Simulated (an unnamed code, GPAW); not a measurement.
## MoS2 sheet: optical absorption

Aim: how much light one layer of MoS2 absorbs, and at which energies. The cell is first relaxed with the unnamed code.

Main program and level: GPAW 26.7.0; DFT, LDA, plane-wave PAW (GPAW data sets), scalar-relativistic, RPA, optical limit.

### 1. The starting structure

The cell holds 3 atoms: 1 Mo and 2 S. Its edges and angles: a = 3.160 Å, b = 3.160 Å, c = 29.962 Å, α = 90.0°, β = 90.0°, γ = 60.0°. It derives from MoS2. One layer cut from layered MoS2. Vacuum lies along c. The height across the vacuum is the one that the program set for its solve, not the one typed.

### 2. Relaxation

The structure was built or cut out here, so it is relaxed before any spectrum is computed.

This step: DFT, LDA, plane-wave PAW, default files, scalar-relativistic, relaxation (unnamed code).

File input.yaml:

```yaml
crystal:
  lattice:
    - [3.16, 0.0, 0.0]
    - [1.58, 2.73664028, 0.0]
    - [0.0, 0.0, 19.08115]
  atoms:
    - { symbol: Mo, position: [0.66666667, 0.66666667, 0.50016115] }
    - { symbol: S, position: [0.0, 0.0, 0.41926194] }
    - { symbol: S, position: [0.0, 0.0, 0.58073806] }
  periodic: [true, true, false]
kpoints:
  mp_grid: { grid: [8, 8, 1] }
scf:
  occupations: { method: fermi_dirac, width: 0.05 }
hamiltonian:
  xc: lda
output:
  forces: true
  stress: true
  write_density: true
  write_potential: true
  elf: true
  volumetric_format: npy
relax:
  f_tol: 0.02
  max_steps: 50
  cell: {}
```

Run with:

```console
$ dft run input.yaml --threads 1 --pin off --max-ram 4096MiB --backend cpu --events-out ev --progress --plain --runs-dir out
```

Numbers of over 12 decimals in the logs are rounded to 6 here.

Output:

```text
Warning: crystal.periodic: the lattice vector that does not repeat stood 0.000° off the slab's normal, 19.081 Å along it as the deck builds it. The run solves the slab on a vector along the normal, 29.962 Å long, with every atom where it was (on the deck's vector they left 16.00 Å outside them, and the widest stretch free of ions among them is 1.54 Å). A fractional position that the run reports is one of the run's ce [...]
crystal.periodic: the lattice vector that does not repeat stood 0.000° off the slab's normal, 19.081 Å along it as the deck builds it. The run solves the slab on a vector along the normal, 29.962 Å long, with every atom where it was (on the deck's vector they left 16.00 Å outside them, and the widest stretch free of ions among them is 1.54 Å). A fractional position that the run reports is one of the run's cell, which [...]
Engine: dft, aarch64-unknown-linux-gnu
Pseudopotentials: kind: paw
Pseudopotential: Mo, paw, valence charge 14, recommended cutoff 420 eV (normal), Mo.paw
Pseudopotential: S, paw, valence charge 6, recommended cutoff 420 eV (normal), S.paw
Functional definition: SPW92
  exchange = slater_x
  correlation = pw_c
Crystal: 3 atoms, lattice volume = 259.107 Å³
Basis set: ecut = 420 eV, 4997 PW (Γ)
Bands: 17, of which v1, the nominal top of the filled ones, is band 13 counted from 1 (12 counted from 0)
Symmetry: 6 space group operations
Space group: P3m1 (ITA 156), of the structure as read, at distance tolerance 6.4e-5 Å
k-points: 10 of 64 (time reversal used)
Non-local potential: Mo, projectors of the file, l = 0: 3, l = 1: 2, l = 2: 2, l = 3: 1
Non-local potential: S, projectors of the file, l = 0: 2, l = 1: 2, l = 2: 2
PAW form: soft (Blöchl's): semilocal exchange-correlation on the pseudo side does not see the compensation charge
PAW frozen core: Mo, regenerated for the run's functional, and the local potential with it (the file was generated under x = pbe(κ = 0.804, μ = 0.219515), c = pbe(β = 0.066725))
PAW frozen core: S, regenerated for the run's functional, and the local potential with it (the file was generated under x = pbe(κ = 0.804, μ = 0.219515), c = pbe(β = 0.066725))
PAW one-centre angular grid: Mo, 590 points (default); XC on 64 Gauss nodes
PAW one-centre angular grid: S, 110 points (default); XC on 64 Gauss nodes
Initial density: superposition of atomic densities (neutral atoms: chi_scale 0, normalization atom), corrected by the library's trained network
Initial wavefunctions: pseudopotential atomic-orbital guess
Functional: x = slater, c = lda
SCF iter   1: F=—  HF=-6584.761941 eV  |F-HF|=—  |Δ(HF+E_count)|=         —  Δρ=3.78e-3  dr2=4.04e-2  ethr=1.77e-3  ⟨swp⟩=15.1  Hψ=1741  notcnv=0
preconditioner: auto → none  [insulator: Δε(μ)=1.789 eV  Ē_g=8.131 eV  σ=0.050 eV  W_gap=1.00  n_scr=16 (ndim 8)  ℏωp=9.8 eV  f_vac=0.766  D(μ)=0.00/eV (n_scr^D=0)  ε∞_Penn≈2.4]
SCF iter   2: F=—  HF=-6584.784091 eV  |F-HF|=—  |Δ(HF+E_count)|=   2.22e-2  Δρ=4.70e-3  dr2=1.66e-1  ethr=1.55e-4  ⟨swp⟩=4.9  Hψ=546  notcnv=0
SCF iter   3: F=—  HF=-6584.761349 eV  |F-HF|=—  |Δ(HF+E_count)|=   2.27e-2  Δρ=1.50e-3  dr2=5.25e-3  ethr=1.55e-4  ⟨swp⟩=3.3  Hψ=331  notcnv=0
SCF iter   4: F=—  HF=-6584.762917 eV  |F-HF|=—  |Δ(HF+E_count)|=   1.57e-3  Δρ=6.48e-4  dr2=1.28e-2  ethr=2.02e-5  ⟨swp⟩=3.2  Hψ=352  notcnv=0  recentre
SCF iter   5: F=—  HF=-6584.761770 eV  |F-HF|=—  |Δ(HF+E_count)|=   1.15e-3  Δρ=1.87e-4  dr2=8.11e-5  ethr=2.02e-5  ⟨swp⟩=2.6  Hψ=224  notcnv=0
SCF iter   6: F=—  HF=-6584.761790 eV  |F-HF|=—  |Δ(HF+E_count)|=   1.98e-5  Δρ=6.93e-5  dr2=1.44e-5  ethr=3.12e-7  ⟨swp⟩=3.8  Hψ=424  notcnv=0
SCF iter   7: F=—  HF=-6584.761790 eV  |F-HF|=—  |Δ(HF+E_count)|=   2.29e-7  Δρ=2.38e-5  dr2=1.57e-6  ethr=5.52e-8  ⟨swp⟩=2.4  Hψ=281  notcnv=0
SCF iter   8: F=—  HF=-6584.761790 eV  |F-HF|=—  |Δ(HF+E_count)|=   1.63e-7  Δρ=9.55e-6  dr2=3.76e-7  ethr=6.04e-9  ⟨swp⟩=3.5  Hψ=378  notcnv=0
SCF iter   9: F=-6584.761790 eV  HF=-6584.761790 eV  |F-HF|=3.10e-9  |Δ(HF+E_count)|=   3.95e-8  Δρ=2.43e-6  dr2=8.57e-9  ethr=3.85e-10  ⟨swp⟩=15.8  Hψ=1752  notcnv=0
SCF 1 converged in 9 iterations: F = -6584.761790 eV  dr2 = 8.57e-9
  greatest PAW one-centre occupation: 0.999 electrons in one spin orbital (limit 2), on the Mo atom at site 0 (counted from 0), in its partial waves of l = 0
relax step   1: F+E_penalty+E_count = -6584.76178992 eV  Δ(F+E_penalty+E_count) = +0.000e0 eV  max|allowed force component| = 9.593e-2 eV/Å  Δτ_max = 0.0000 Å  P = -2.266 N/m  Ω = 259.107 Å³  fix = [c, alpha, beta]  reactions: c +0.000 N/m  (9 SCF iters, dr2 threshold 1.00e-7 eV, accepted)
Crystal: 3 atoms, lattice volume = 250.172 Å³
Basis set: ecut = 420 eV, 4853 PW (Γ)
Initial density: handed on by an earlier stage of this run
Initial wavefunctions: those handed on with the density
iter 1 solved again at ethr=2.79e-5 eV; its pass at ethr=3.10e-3 eV (dr2=7.26e-3 eV) is discarded
SCF iter   1: F=—  HF=-6584.775980 eV  |F-HF|=—  |Δ(HF+E_count)|=         —  Δρ=1.34e-3  dr2=8.40e-3  ethr=2.79e-5  ⟨swp⟩=4.5  Hψ=1832  notcnv=0
preconditioner: auto → none  [insulator: Δε(μ)=2.149 eV  Ē_g=8.284 eV  σ=0.050 eV  W_gap=1.00  n_scr=16 (ndim 8)  ℏωp=10.0 eV  f_vac=0.764  D(μ)=0.00/eV (n_scr^D=0)  ε∞_Penn≈2.4]
SCF iter   2: F=—  HF=-6584.775536 eV  |F-HF|=—  |Δ(HF+E_count)|=   4.45e-4  Δρ=1.23e-3  dr2=1.38e-2  ethr=2.79e-5  ⟨swp⟩=3.1  Hψ=350  notcnv=0
SCF iter   3: F=—  HF=-6584.774388 eV  |F-HF|=—  |Δ(HF+E_count)|=   1.15e-3  Δρ=8.12e-4  dr2=6.34e-3  ethr=2.79e-5  ⟨swp⟩=3.1  Hψ=346  notcnv=0
SCF iter   4: F=—  HF=-6584.773849 eV  |F-HF|=—  |Δ(HF+E_count)|=   5.39e-4  Δρ=4.88e-4  dr2=2.16e-3  ethr=2.44e-5  ⟨swp⟩=2.4  Hψ=213  notcnv=0
SCF iter   5: F=—  HF=-6584.773618 eV  |F-HF|=—  |Δ(HF+E_count)|=   2.31e-4  Δρ=2.72e-4  dr2=1.20e-4  ethr=8.29e-6  ⟨swp⟩=2.1  Hψ=209  notcnv=0
SCF iter   6: F=—  HF=-6584.773612 eV  |F-HF|=—  |Δ(HF+E_count)|=   5.41e-6  Δρ=7.35e-5  dr2=4.26e-5  ethr=4.63e-7  ⟨swp⟩=3.5  Hψ=384  notcnv=0
SCF iter   7: F=—  HF=-6584.773608 eV  |F-HF|=—  |Δ(HF+E_count)|=   4.45e-6  Δρ=3.43e-5  dr2=6.39e-6  ethr=1.64e-7  ⟨swp⟩=1.8  Hψ=208  notcnv=0
SCF iter   8: F=-6584.773607 eV  HF=-6584.773607 eV  |F-HF|=6.71e-8  |Δ(HF+E_count)|=   4.58e-7  Δρ=6.14e-6  dr2=9.18e-8  ethr=1.15e-9  ⟨swp⟩=15.4  Hψ=2044  notcnv=0
SCF 2 converged in 8 iterations: F = -6584.773607 eV  dr2 = 9.18e-8
[...]
SCF iter   2: F=—  HF=-6584.777340 eV  |F-HF|=—  |Δ(HF+E_count)|=   2.39e-4  Δρ=2.90e-4  dr2=2.49e-4  ethr=3.44e-6  ⟨swp⟩=2.9  Hψ=316  notcnv=0
SCF iter   3: F=—  HF=-6584.777373 eV  |F-HF|=—  |Δ(HF+E_count)|=   3.30e-5  Δρ=3.08e-4  dr2=7.81e-4  ethr=9.58e-7  ⟨swp⟩=3.4  Hψ=363  notcnv=0  recentre
SCF iter   4: F=—  HF=-6584.777282 eV  |F-HF|=—  |Δ(HF+E_count)|=   9.12e-5  Δρ=1.11e-4  dr2=1.07e-4  ethr=9.58e-7  ⟨swp⟩=2.6  Hψ=266  notcnv=0
SCF iter   5: F=—  HF=-6584.777285 eV  |F-HF|=—  |Δ(HF+E_count)|=   3.13e-6  Δρ=9.09e-5  dr2=1.38e-4  ethr=4.10e-7  ⟨swp⟩=2.9  Hψ=262  notcnv=0
SCF iter   6: F=—  HF=-6584.777274 eV  |F-HF|=—  |Δ(HF+E_count)|=   1.13e-5  Δρ=4.42e-5  dr2=2.61e-5  ethr=4.10e-7  ⟨swp⟩=1.4  Hψ=184  notcnv=0
SCF iter   7: F=—  HF=-6584.777272 eV  |F-HF|=—  |Δ(HF+E_count)|=   1.77e-6  Δρ=9.74e-6  dr2=4.30e-7  ethr=1.15e-9  ⟨swp⟩=16.0  Hψ=2085  notcnv=0
SCF iter   8: F=—  HF=-6584.777272 eV  |F-HF|=—  |Δ(HF+E_count)|=   2.70e-8  Δρ=6.26e-6  dr2=3.33e-7  ethr=1.15e-9  ⟨swp⟩=12.9  Hψ=1446  notcnv=0
SCF iter   9: F=-6584.777272 eV  HF=-6584.777272 eV  |F-HF|=1.93e-8  |Δ(HF+E_count)|=   4.07e-8  Δρ=1.37e-6  dr2=2.07e-8  ethr=1.15e-9  ⟨swp⟩=14.0  Hψ=1494  notcnv=0
SCF 3 converged in 9 iterations: F = -6584.777272 eV  dr2 = 2.07e-8
relax step   3: F+E_penalty+E_count = -6584.77727207 eV  Δ(F+E_penalty+E_count) = -3.665e-3 eV  max|allowed force component| = 3.704e-2 eV/Å  Δτ_max = 0.0162 Å  P = +0.079 N/m  Ω = 252.573 Å³  energy of the carried Pulay correction = +1.124e-4 eV  fix = [c, alpha, beta]  reactions: c +0.000 N/m  (9 SCF iters, dr2 threshold 3.00e-7 eV, accepted)
[...]
relax step   4: F+E_penalty+E_count = -6584.77733603 eV  Δ(F+E_penalty+E_count) = -6.396e-5 eV  max|allowed force component| = 4.067e-4 eV/Å  Δτ_max = 0.0018 Å  P = -0.000 N/m  Ω = 252.582 Å³  energy of the carried Pulay correction = +1.123e-4 eV  fix = [c, alpha, beta]  reactions: c -0.000 N/m  (6 SCF iters, dr2 threshold 8.57e-8 eV, accepted)
[...]
relax step   5: F+E_penalty+E_count = -6584.77733602 eV  Δ(F+E_penalty+E_count) = +1.581e-8 eV  max|allowed force component| = 2.579e-5 eV/Å  Δτ_max = 0.0000 Å  P = +0.000 N/m  Ω = 252.584 Å³  energy of the carried Pulay correction = +1.123e-4 eV  fix = [c, alpha, beta]  reactions: c +0.000 N/m  (6 SCF iters, accepted)
[...]
relax step   6: F+E_penalty+E_count = -6584.77733602 eV  Δ(F+E_penalty+E_count) = -2.692e-10 eV  max|allowed force component| = 6.124e-6 eV/Å  Δτ_max = 0.0000 Å  P = -0.000 N/m  Ω = 252.584 Å³  energy of the carried Pulay correction = +1.123e-4 eV  fix = [c, alpha, beta]  reactions: c -0.000 N/m  (3 SCF iters, accepted)
Initial wavefunctions: pseudopotential atomic-orbital guess (no wavefunctions were taken with the density)
iter 1 solved again at ethr=1.91e-7 eV; its pass at ethr=3.10e-3 eV (dr2=4.97e-5 eV) is discarded
SCF iter   1: F=—  HF=-6584.777250 eV  |F-HF|=—  |Δ(HF+E_count)|=         —  Δρ=7.86e-6  dr2=1.62e-8  ethr=1.91e-7  ⟨swp⟩=6.6  Hψ=2641  notcnv=0
eigensolver tolerance schedule: the retry pair's looser diagonalisation over-reported the residual by 3073.71 of it (diagonalisation noise at 0.23 of the residual, at the tolerance the schedule requests for it); recorded, not acted on — ethr = c·dr2/N_el stays at c = 1.0e-1
SCF iter   2: F=—  HF=-6584.777235 eV  |F-HF|=—  |Δ(HF+E_count)|=   1.47e-5  Δρ=4.12e-6  dr2=8.17e-9  ethr=6.21e-11  ⟨swp⟩=5.3  Hψ=613  notcnv=0
SCF iter   3: F=—  HF=-6584.777235 eV  |F-HF|=—  |Δ(HF+E_count)|=   9.77e-9  Δρ=2.32e-6  dr2=4.97e-8  ethr=3.14e-11  ⟨swp⟩=3.5  Hψ=364  notcnv=0  recentre
SCF iter   4: F=—  HF=-6584.777235 eV  |F-HF|=—  |Δ(HF+E_count)|=   3.18e-9  Δρ=9.39e-7  dr2=2.04e-8  ethr=3.14e-11  ⟨swp⟩=3.5  Hψ=330  notcnv=0
SCF iter   5: F=—  HF=-6584.777235 eV  |F-HF|=—  |Δ(HF+E_count)|=   1.49e-9  Δρ=4.28e-7  dr2=3.01e-9  ethr=3.14e-11  ⟨swp⟩=2.5  Hψ=243  notcnv=0
SCF iter   6: F=—  HF=-6584.777235 eV  |F-HF|=—  |Δ(HF+E_count)|=  2.93e-10  Δρ=1.06e-7  dr2=1.20e-10  ethr=1.16e-11  ⟨swp⟩=2.1  Hψ=252  notcnv=0
SCF iter   7: F=-6584.777235 eV  HF=-6584.777235 eV  |F-HF|=3.64e-11  |Δ(HF+E_count)|=  3.46e-11  Δρ=5.34e-8  dr2=1.46e-11  ethr=1.00e-12  ⟨swp⟩=10.3  Hψ=1419  notcnv=0
SCF 7 converged in 7 iterations: F = -6584.777235 eV  dr2 = 1.46e-11
relax step   7: F+E_penalty+E_count = -6584.77723523 eV  Δ(F+E_penalty+E_count) = +1.008e-4 eV  max|allowed force component| = 3.503e-5 eV/Å  Δτ_max = 0.0000 Å  P = -0.001 N/m  Ω = 252.584 Å³  fix = [c, alpha, beta]  reactions: c -0.000 N/m  stress off target by 1.39e-3 N/m on what of the cell is left free  SCF on the basis re-selected at this cell (its energy is not comparable with the rows above)  (7 SCF iters)
basis re-selected at this cell: Δ(F+E_penalty+E_count) = +1.008e-4 eV, ΔP = -0.001 N/m vs the last step (what re-selecting the basis moved, of the pressure what is left beyond the Pulay correction that the steps carried, after the strain that the cell walked since its last selection, with what the two solves' SCF thresholds leave and, on support functions, any second-order correction that the steps lacked; it is no m [...]
WARN: The output density's exchange-correlation potential varies sharply where the density is thin. Do not read a vacuum level from v_tot or v_xc, or from such a field of the output density. On a cell that repeats whose density bears no net charge and no dipole along the vacuum's axis use v_es (v_loc + v_h of the components); under efield.dipole_correction with no amplitude use v_es + v_field, which holds any externa [...]
SCF converged after 7 iterations
Free energy (F): -6584.777235 eV
Harris-Foulkes:  -6584.777235 eV  (|F-HF|=3.64e-11)
Internal energy: -6584.777235 eV  (E = F + TS)
E sigma→0 (E₀):  -6584.777235 eV
Fermi energy:    -5.222145 eV
--- Per-component energies (eV) ---
  E_band       = -581.618429
  E_kinetic    = 659.564403
  E_local      = -45831.501450  (includes V_loc(G=0)·N_el)
  E_nonlocal   = 206.358912
  E_hartree    = 22474.215516
  E_xc         = -376.587503
  E_vxc        = -406.272475  (∫ρ·V_xc dr)
  E_paw        = -4226.892813  (= ΣΔE_a)
  E_vpaw       = -158.198953  (= ΣTr[D̂ρ^β])
  E_aug_tail   = 0.000021  (compensation charges beyond the density's cutoff)
  E_ewald      = 20509.286469
  E_core_change = 0.779211  (= ΣΔE_core)
  E_smearing   = -0.000000  (= −TS)
  E_closure    = 0.000000  (closes the sum)
  Σ components = -6584.777235   (vs F -6584.777235, Δ=0.00e0)
--- Forces (eV/Å), atoms counted from 1 ---
  atom   1  Mo     0.00000000     0.00000000    -0.00057907
  atom   2  S      0.00000000     0.00000000    -0.00061826
  atom   3  S     -0.00000000     0.00000000    -0.00055236
  max |Σ_I F_I| component: 1.75e-3 eV/Å
--- 2D stress c σ (N/m, compression-positive) ---
       -0.001387      -0.000000       0.000000
        0.000000      -0.001387      -0.000000
        0.000000      -0.000000      -0.000000
  P = ½ c Tr σ = -0.0014 N/m
--- Band table (eV; the first three rows and the last of 10) ---
  k-point 0: bands = [... 9 lower, -8.0488, -7.6174, -7.6174, -6.2687, -3.2056, -3.2056, -2.9159, -2.9159]
  k-point 1: bands = [... 9 lower, -8.5395, -7.9841, -7.2018, -6.3749, -3.5358, -3.4436, -3.1841, -2.8056]
  k-point 2: bands = [... 9 lower, -8.6684, -7.8850, -7.4754, -6.9463, -3.9534, -3.6306, -3.1093, -2.1243]
  k-point 9: bands = [... 9 lower, -9.4031, -9.2438, -8.2014, -6.2966, -4.1163, -2.9889, -2.5490, -1.0928]
--- Relaxed structure (6 steps of the walk, 6 accepted, 1 SCFs on fresh bases) ---
  F+E_penalty+E_count = -6584.77723523 eV   max|allowed force component| = 3.503e-5 eV/Å   (the final SCF, on the basis selected at the relaxed cell)
  cell:  # Å, volume = 252.5838 Å³
    - [3.119966, -2.963114859488923e-18, 0]
    - [1.559983, 2.701970, 0]
    - [0, 0, 29.962300134276]
  atoms:
    - { symbol: Mo, position: [0.666667, 0.666667, 0.318454] }
    - { symbol: S, position: [-4.9343245492941355e-17, -4.934324549294137e-17, 0.266628] }
    - { symbol: S, position: [-4.9343245492941355e-17, -4.934324549294137e-17, 0.370279] }
```

The job ended after 30 s (1 thread of Arm Neoverse V2, shared host; peak memory 0.38 GiB).

With the open boundary the program solves in a cell lengthened to 30.0 Å along the normal; volumes below are of that cell.

Relaxation path:

| step | energy less that of the first step (eV) | largest force component (eV/Å) | volume (Å³) |
| --- | --- | --- | --- |
| 1 | 0.0000 | 0.0959 | 259.11 |
| 2 | -0.0118 | 0.1850 | 250.17 |
| 3 | -0.0155 | 0.0370 | 252.57 |
| 4 | -0.0155 | 0.0004 | 252.58 |
| 5 | -0.0155 | 0.0000 | 252.58 |
| 6 | -0.0155 | 0.0000 | 252.58 |
| 7* | -0.0154 | 0.0000 | 252.58 |

Relaxation steps marked * repeat the geometry before them on a plane-wave basis chosen anew for their cell, so energy and pressure can jump there.

The run keeps the 6 symmetry operations that it works with, so distortions that break them were not tested.

| cell as run | before | after | change |
| --- | --- | --- | --- |
| a (Å) | 3.160 | 3.120 | -1.3 % |
| b (Å) | 3.160 | 3.120 | -1.3 % |

The atoms that moved most (Å, along periodic axes as changes of fractional coordinates times the final cell, across vacuum about the mean position):

| atom | dx | dy | dz | length |
| --- | --- | --- | --- | --- |
| S3 | 0.000 | 0.000 | 0.013 | 0.013 |
| S2 | 0.000 | 0.000 | -0.011 | 0.011 |

Final coordinates:

```
Mo S
1.0
     3.11997    0.00000    0.00000
     1.55998    2.70197    0.00000
     0.00000    0.00000   29.96230
Mo S
1 2
Cartesian
  3.1200 1.8013 9.5416
  0.0000 0.0000 7.9888
  0.0000 0.0000 11.0944
```

The relaxation ends with a largest force component of 3.5e-5 eV/Å.

(Continued in part 2 of 2.)

[Machine, clock and banner lines and Python warnings are left out of the logs.]

[Logs are printed without paths, hosts, clocks, repeated set-up lines and the standing remarks that a program may print on its own settings, such as how far it seeks lower states.]

[Hosts, paths, dates, database ids (printed as entryN), source tags and the programs' standing remarks are cut or masked in the printed files.]
